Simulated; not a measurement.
## InP (F-43m): converging the G0W0 gap

How do accuracy and time trade against each other in G0W0 on InP (F-43m)?

Calculated with an electronic-structure code; G0W0 on PBE, plane waves, PAW.

Most raw output is cut from this account.

### Step 1. The structure

The structure is cubic, space group F-43m (No. 216). The conventional cell has a = 5.869 Å, b = 5.869 Å, c = 5.869 Å, α = 90.00°, β = 90.00°, γ = 90.00°. Nearest to In lie 4 P at 2.54 Å. Nearest to P lie 4 In at 2.54 Å. Farther neighbours are not listed.

The cell and positions come from the Crystallography Open Database and are kept as given unless a step says otherwise.

### Step 2. 210 empty bands, screening to 150 eV

Now the one-shot GW correction: screening in the RPA, then the self-energy of the levels asked for. This step takes hard PAW files.

The input, input.yaml:

```yaml
crystal:
  lattice:
    - [0.0, 2.93435, 2.93435]
    - [2.93435, 0.0, 2.93435]
    - [2.93435, 2.93435, 0.0]
  atoms:
    - { symbol: In, position: [0.0, 0.0, 0.0] }
    - { symbol: P, position: [0.25, 0.25, 0.25] }
kpoints:
  mp_grid: { grid: [8, 8, 8] }
hamiltonian:
  xc: pbe
  pseudopotentials: { kind: paw, source: dft }
scf:
  occupations: { method: fixed }
gw:
  n_empty_bands: 210
  ecut_chi: 150
  qp_bands: [v2, c2]
  qp_kpoints: band_edges
  screening: { model: contour_deformation }
```

The run is started by

```
$ dft run input.yaml --threads 3 --pin off --max-ram 92160MiB --backend cuda --events-out ev --progress --plain --runs-dir out --devices 1 --max-vram 13GiB
```

Wall time 55 s (1 × NVIDIA H100 80GB HBM3 (shared by 6 runs) with 3 threads of AMD EPYC 7R13 (Zen 3), shared host); peak memory 1.7 GiB.

Numbers from this step:

- bands summed: 223
- RPA ε∞ on this mesh (eigenvalues): 14.26, 14.26, 14.26
- plane waves in the screening matrix: 181
- q-points in the mesh: 512
- G0W0 gap on the mesh: 1.210 eV
- k of the valence top: 0, 0, 0
- k of the conduction bottom: 0, 0, 0
- starting gap on the mesh: 0.6931 eV
- Z at the valence top: 0.7437
- Z at the conduction bottom: 0.7681
- least direct G0W0 gap on the computed points: 1.210 eV

The gap on the mesh goes from 0.69 eV to 1.21 eV, a correction of +0.52 eV. Between the two edge states, bare exchange in place of the xc potential would open the gap by 5.07 eV, and correlation takes back 4.56 eV.

### Step 3. 453 empty bands, screening to 250 eV

Bands and screening cutoff are moved together, since each hides the error of the other.

Changes to input.yaml since step 2:

```diff
@@ -16,4 +16,4 @@
 gw:
-  n_empty_bands: 210
-  ecut_chi: 150
+  n_empty_bands: 453
+  ecut_chi: 250
   qp_bands: [v2, c2]
```

Elapsed: 2.6 min, on 1 × NVIDIA H100 80GB HBM3 (shared by 6 runs) with 3 threads; peak memory 3.1 GiB.

This step gave:

```
bands summed                                 : 466
RPA ε∞ on this mesh (eigenvalues)            : 14.26, 14.26, 14.26
plane waves in the screening matrix          : 459
q-points in the mesh                         : 512
G0W0 gap on the mesh                         : 1.196 eV
k of the valence top                         : 0, 0, 0
k of the conduction bottom                   : 0, 0, 0
starting gap on the mesh                     : 0.6931 eV
Z at the valence top                         : 0.7433
Z at the conduction bottom                   : 0.7677
least direct G0W0 gap on the computed points : 1.196 eV
```

Against the run with 8×8×8 mesh, 210 empty bands, screening to 150 eV, hard PAW files, the gap moves by −0.014 eV.

### Step 4. 849 empty bands, screening to 380 eV

Changes to input.yaml since step 3:

```diff
@@ -16,4 +16,4 @@
 gw:
-  n_empty_bands: 453
-  ecut_chi: 250
+  n_empty_bands: 849
+  ecut_chi: 380
   qp_bands: [v2, c2]
```

Elapsed: 7.8 min, on 1 × NVIDIA H100 80GB HBM3 (shared by 6 runs) with 3 threads; peak memory 6.8 GiB; 14 min of CPU time.

Numbers from this step:

| Item | Value |
| --- | --- |
| bands summed | 862 |
| RPA ε∞ on this mesh (eigenvalues) | 14.25, 14.25, 14.25 |
| plane waves in the screening matrix | 869 |
| G0W0 gap on the mesh | 1.193 eV |
| k of the valence top | 0, 0, 0 |
| k of the conduction bottom | 0, 0, 0 |
| starting gap on the mesh | 0.6931 eV |
| least direct G0W0 gap on the computed points | 1.193 eV |

Against the run with 8×8×8 mesh, 453 empty bands, screening to 250 eV, hard PAW files, the gap moves by −0.003 eV.

### Step 5. Changing the k mesh: 10×10×10 mesh, 210 empty bands, screening to 150 eV, hard PAW files

A second mesh at equal bands and cutoff isolates the sampling error. Bands and cutoff differ from the step before, so it is read against an earlier run that matches them.

Changes to input.yaml since step 4:

```diff
@@ -9,3 +9,3 @@
 kpoints:
-  mp_grid: { grid: [8, 8, 8] }
+  mp_grid: { grid: [10, 10, 10] }
 hamiltonian:
@@ -16,4 +16,4 @@
 gw:
-  n_empty_bands: 849
-  ecut_chi: 380
+  n_empty_bands: 210
+  ecut_chi: 150
   qp_bands: [v2, c2]
```

The job ended after 1.9 min (1 × NVIDIA H100 80GB HBM3 (shared by 6 runs) with 3 threads; peak memory 2.1 GiB; 3.8 min of CPU time).

This step gave:

```yaml
bands_summed: 223
rpa_eps_infinity_on_this_mesh_eigenvalues: 12.10, 12.10, 12.10
plane_waves_in_the_screening_matrix: 181
g0w0_gap_on_the_mesh: 1.224 eV
k_of_the_valence_top: 0, 0, 0
k_of_the_conduction_bottom: 0, 0, 0
starting_gap_on_the_mesh: 0.6935 eV
least_direct_g0w0_gap_on_the_computed_points: 1.224 eV
```

Against the run with 8×8×8 mesh, 210 empty bands, screening to 150 eV, hard PAW files, the gap moves by +0.014 eV.

### Step 6. Side by side

Times are wall times on 1 × NVIDIA H100 80GB HBM3 (shared by 6 runs) with 3 threads of AMD EPYC 7R13 (Zen 3), shared host. The host was busy with other work, so they are no guide to cost.

```csv
mesh,files,frequency,bands summed,cutoff (eV),start (eV),G0W0 (eV),time,host memory (GiB)
8×8×8,hard PAW,contour deformation,223,150,0.693,1.210,55 s,1.7
8×8×8,hard PAW,contour deformation,466,250,0.693,1.196,2.6 min,3.1
8×8×8,hard PAW,contour deformation,862,380,0.693,1.193,7.8 min,6.8
10×10×10,hard PAW,contour deformation,223,150,0.693,1.224,1.9 min,2.1
```

How the two edges are built up, in eV (the quasiparticle level is the starting level plus Σx plus Σc less Vxc):

```csv
run,edge,start,Σx,Σc,Vxc,Z,QP
223 bands,valence top,7.95,-16.58,1.03,-15.07,0.74,7.47
223 bands,conduction bottom,8.64,-10.52,-3.53,-14.08,0.77,8.68
466 bands,valence top,7.95,-16.58,0.94,-15.07,0.74,7.39
466 bands,conduction bottom,8.64,-10.52,-3.63,-14.08,0.77,8.58
862 bands,valence top,7.95,-16.58,0.91,-15.07,0.74,7.35
862 bands,conduction bottom,8.64,-10.52,-3.66,-14.08,0.77,8.55
```

### Step 7. Results

```json
{
 "223 bands, 150 eV": "1.210 eV",
 "466 bands, 250 eV": "1.196 eV",
 "862 bands, 380 eV": "1.193 eV",
 "mesh and start": "8×8×8, PBE"
}
```

What this shows: From 223 to 862 bands the gap moves by −0.02 eV while the time grows 8.5-fold. Σc changes by −0.12 eV at the valence top and −0.13 eV at the conduction bottom, so the levels themselves move more than the gap between them. On the 10×10×10 mesh in place of 8×8×8 the gap differs by +0.01 eV, of which +0.0004 eV is already in the start. Gaps are over the mesh's points; an edge off the mesh would be missed. The many-body steps are scalar-relativistic: spin-orbit coupling is not in them. The program marks a band-edge row as in doubt, so the gap is less sure than its digits.

[Paths, hosts, dates, memory and timing lines, banners, echoed tables and standing remarks are left out of the program output.]

[Logs are printed without paths, hosts, clocks, repeated set-up lines and the standing remarks that a program may print on its own settings, such as how far it seeks lower states.]

[Runs of the session that timed out or met a known fault of the program may be left out.]

[Cells called generated may have been cut or substituted from an entry of the Crystallography Open Database or the Materials Project.]

[Hosts, paths, dates, database ids (printed as entryN), source tags and the programs' standing remarks are cut or masked in the printed files.]
